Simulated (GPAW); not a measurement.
# Energy-loss spectra of MgS (Niningerite) at finite momentum

What would EELS show for MgS (Niningerite) at finite q?

Main program and level: GPAW 26.7.0; DFT, PBE, plane-wave PAW (GPAW data sets), scalar-relativistic, RPA, finite momentum transfer.

**1. The starting structure**

The structure is cubic, space group Fm-3m (No. 225). Conventional cell: a = 5.203 Å, b = 5.203 Å, c = 5.203 Å, α = 90.00°, β = 90.00°, γ = 90.00°. Nearest to S lie 6 Mg at 2.60 Å. Nearest to Mg lie 6 S at 2.60 Å. Farther neighbours and most contacts between anions are not listed.

**2. Ground state**

First the ground state: is it a metal or has it a gap?

This step: DFT, PBE, plane-wave PAW (GPAW data sets), scalar-relativistic, ground state (GPAW 26.7.0).

The input, gs.py:

```python
from ase import Atoms
from ase.dft.bandgap import bandgap
from gpaw import GPAW, PW, FermiDirac

atoms = Atoms(['S', 'Mg'],
              cell=[[0.000000000000, 2.601650000000, 2.601650000000],
                    [2.601650000000, 0.000000000000, 2.601650000000],
                    [2.601650000000, 2.601650000000, 0.000000000000]],
              scaled_positions=[[0.500000000000, 0.500000000000, 0.500000000000],
                                [0.000000000000, 0.000000000000, 0.000000000000]],
              pbc=[True, True, True])
atoms.calc = GPAW(mode=PW(500), xc='PBE', kpts={'size': (7, 7, 7), 'gamma': True},
                  occupations=FermiDirac(0.05), maxiter=150, txt='gs.txt')
print('energy (eV)', atoms.get_potential_energy())
print('Fermi level (eV)', atoms.calc.get_fermi_level())
print('valence electrons', atoms.calc.get_number_of_electrons())
print('gap (eV)', bandgap(atoms.calc, output=None)[0])
print('direct gap (eV)', bandgap(atoms.calc, direct=True, output=None)[0])
atoms.calc.write('gs.gpw')
```

Run with:

```sh
OMP_NUM_THREADS=1 python gs.py
```

Numbers of over 12 decimals in the logs are rounded to 6 here.

Output:

```text
__  _  _
 | _ |_)|_||  |
 |__||  | ||/\| - 26.7.0

Versions:
  Python: 3.12.14
  ASE:    3.29.0
  Numpy:  2.5.5
  Scipy:  1.18.1
  Libxc:  7.0.0

Input parameters:
  mode=PW(ecut=500.0),
  kpts=MonkhorstPack(size=(7, 7, 7), gamma=True),
  maxiter=150,
  occupations=Occupations(name='fermi-dirac', width=0.05, fixmagmom=False),
  xc=XC(name='PBE')

Diagonalizing LCAO Hamiltonian
Converting LCAO to pw mode

[...]
|         10 |        17.891 |     0.000 |
|         11 |        17.891 |     0.000 |

Gap: 3.007 eV
Transition (v -> c):
  (s=0, k=0, n=7, [0.00, 0.00, 0.00]) -> (s=0, k=16, n=8, [0.43, 0.43, 0.00])
Direct/indirect transitions are different
Direct gap: 3.724 eV
Transition at: (s=0, k=0, n=7, [0.00, 0.00, 0.00])

--- standard output ---
energy (eV) -8.590969
Fermi level (eV) 5.863697
valence electrons 16.0
gap (eV) 3.007050
direct gap (eV) 3.724336
[key lines of the parts left out:]
Converged in 8 steps
Free energy:      -8.590969
dipole moment: (-7.470902, -7.470902, -7.470902)  # |e|*Ang
```

Elapsed: 4.7 s, on 1 thread of Arm Neoverse V1, shared host; peak memory 0.13 GiB.

This step gave:

```
energy                 : -8.591 eV
Fermi energy           : 5.864 eV
gap on the k-mesh      : 3.007 eV
direct gap on the mesh : 3.724 eV
electrons              : 16
```

There is a gap, 3.01 eV on this mesh (points off the mesh can give less).

**3. Bands for the response**

At the fixed density, many empty bands are solved on the mesh of the response, since the spectrum sums over them.

This step: DFT, PBE, plane-wave PAW (GPAW data sets), scalar-relativistic, bands at fixed density (GPAW 26.7.0).

The input, nscf.py:

```python
from ase.dft.bandgap import bandgap
from gpaw import GPAW, FermiDirac

calc = GPAW('gs.gpw').fixed_density(kpts={'size': (12, 12, 12), 'gamma': True}, nbands=42, convergence={'bands': 36},
                                    occupations=FermiDirac(0.001), txt='nscf.txt')
print('gap (eV)', bandgap(calc, output=None)[0])
print('direct gap (eV)', bandgap(calc, direct=True, output=None)[0])
print('top band over the Fermi level (eV)', min(calc.get_eigenvalues(kpt=k)[35] for k in range(len(calc.get_ibz_k_points()))) - calc.get_fermi_level())
calc.write('full.gpw', mode='all')
```

Run with:

```sh
OMP_NUM_THREADS=1 python nscf.py
```

Output:

```text
Diagonalizing LCAO Hamiltonian
Converting LCAO to pw mode
convergence criteria:
- Maximum integral of absolute [eigenst]ate change: 4e-08 eV^2 / valence electron
maximum number of iterations: 150

SCF iterations
|iter     |      energy | eigst |  dens |
|iter:   1||             | +3.71 |       |
|iter:   2||             | +2.38 |       |
|iter:   3||             | +1.43 |       |
[...]
|iter:  14||             | -6.63 |       |
|iter:  15||             | -7.28 |       |
|iter:  16||             | -7.76c|       |
SCF steps: 16
  __  _  _
 | _ |_)|_||  |
 |__||  | ||/\| - 26.7.0

Versions:
  Python: 3.12.14
  ASE:    3.29.0
  Numpy:  2.5.5
  Scipy:  1.18.1
  Libxc:  7.0.0

Input parameters:
  mode=PW(ecut=500.0),
  convergence={'bands': 36},
  gpts=array([20, 20, 20]),
  kpts=MonkhorstPack(size=(12, 12, 12), gamma=True),
  maxiter=150,
  nbands=42,
  occupations=Occupations(name='fermi-dirac', width=0.001, fixmagmom=False),
  parallel={},
  xc=XC(name='PBE')

--- standard output ---
gap (eV) 2.793744
direct gap (eV) 3.724336
top band over the Fermi level (eV) 38.066796
```

Elapsed: 62 s, on 1 thread; peak memory 0.19 GiB.

Numbers from this step:

```
gap on the k-mesh : 2.794 eV
```

**4. Loss at finite momentum**

The inverse dielectric function at finite momentum is what electrons and inelastic X-rays measure.

This step: DFT, PBE, plane-wave PAW (GPAW data sets), scalar-relativistic, RPA, finite momentum transfer (GPAW 26.7.0).

The input, eels.py:

```python
import numpy as np
from gpaw.response.df import DielectricFunction

df = DielectricFunction('full.gpw', frequencies={'type': 'nonlinear', 'domega0': 0.03, 'omega2': 8},
                        ecut=50,
                        eta=0.15,
                        nbands=36,
                        txt='df.txt')
for i, q_c in enumerate([[0.0833333333, 0.0000000000, 0.0000000000], [0.1666666667, 0.0000000000, 0.0000000000], [0.2500000000, 0.0000000000, 0.0000000000], [0.3333333333, 0.0000000000, 0.0000000000], [0.4166666667, 0.0000000000, 0.0000000000]]):
    df.get_eels_spectrum(xc='RPA', q_c=np.array(q_c), filename=f'eels_{i}.csv')
```

Run with:

```sh
OMP_NUM_THREADS=1 python eels.py
```

Output:

```text
Using integrator: PointIntegrator
NonLinearFrequencyDescriptor(from 0.000 to 120.724 eV, 556 points)
Nonperiodic BCs:  [False False False]
Using integrator: PointIntegrator
NonLinearFrequencyDescriptor(from 0.000 to 120.724 eV, 556 points)
Nonperiodic BCs:  [False False False]

Calculating chi0 body with:
    Ground state adapter containing:
    Number of spins: 1
    Number of kpoints: 1728
    Number of irreducible kpoints: 72
    Number of completely occupied states: 8
    Number of partially occupied states: 8

    Linear response parametrization:
    q_c: [0.0833333333, 0.0, 0.0]
    Number of frequency points: 556
    Planewave cutoff: 50.0
    Number of bands: 36
    Number of planewaves: 27
    Broadening (eta): 0.15

Integrating chi0 body.

Symmetries of q_c:
    Direct symmetries (Uq -> q): 6
    Indirect symmetries (TUq -> q): 0
In total 6 allowed symmetries.

364 groups of equivalent kpoints. 78.935185% reduction.

Integral kind: spectral function
```

Wall time 56 s (1 thread); peak memory 0.22 GiB.

Numbers from this step:

| Property | Result |
| --- | --- |
| centre of weight of the strongest loss peak in the window | 17.97 eV |

The momentum lies along (-0.58, 0.58, 0.58). Table of loss function −Im 1/ε(q,E) by energy loss; read off at these points:

```csv
energy loss (eV),q = 0.17 Å⁻¹,q = 0.35 Å⁻¹,q = 0.52 Å⁻¹,q = 0.70 Å⁻¹,q = 0.87 Å⁻¹
0.00,0,0,0,0,0
2.50,0.00301,0.00273,0.00238,0.00206,0.00177
5.00,0.0328,0.0239,0.0168,0.0107,0.00870
7.50,0.150,0.132,0.106,0.0762,0.0505
10.00,0.261,0.266,0.253,0.213,0.175
12.50,0.417,0.452,0.435,0.415,0.420
15.00,1.01,1.02,0.984,0.930,0.832
17.17,2.59,2.44,1.69,1.19,0.944
17.50,2.63,2.35,1.68,1.20,0.961
19.21,1.92,1.99,2.13,1.64,1.29
20.00,1.75,1.92,1.78,1.57,1.31
21.35,1.27,1.44,1.57,1.83,1.74
22.50,0.889,0.956,1.15,1.32,1.46
25.00,0.654,0.710,0.731,0.904,1.13
27.50,0.393,0.409,0.422,0.421,0.469
30.00,0.232,0.222,0.235,0.242,0.279
32.50,0.0887,0.0867,0.101,0.133,0.170
35.00,0.0527,0.0482,0.0494,0.0554,0.0661
```

The loss function −Im 1/ε(q,E) (q = 0.17 Å⁻¹) has its highest peak at 17.7 eV.

**5. What came out**

```yaml
centre_of_weight_of_the_strongest_loss_peak_in_the_window: 18.0 eV
```

In words: At q = 0.17 Å⁻¹ the loss function has distinct maxima near 17.0 eV, 17.8 eV and 20.8 eV. Heights and fine structure depend on the k-mesh and the broadening typed. The window ends at 36 eV, and stronger loss can lie above it. Excitons are missing, and the PBE gap sets the onset of loss too low as a rule.

[Machine, clock and banner lines and Python warnings are left out of the logs.]

[Logs are printed without paths, hosts, clocks, repeated set-up lines and the standing remarks that a program may print on its own settings, such as how far it seeks lower states.]

[Hosts, paths, dates, database ids (printed as entryN), source tags and the programs' standing remarks are cut or masked in the printed files.]
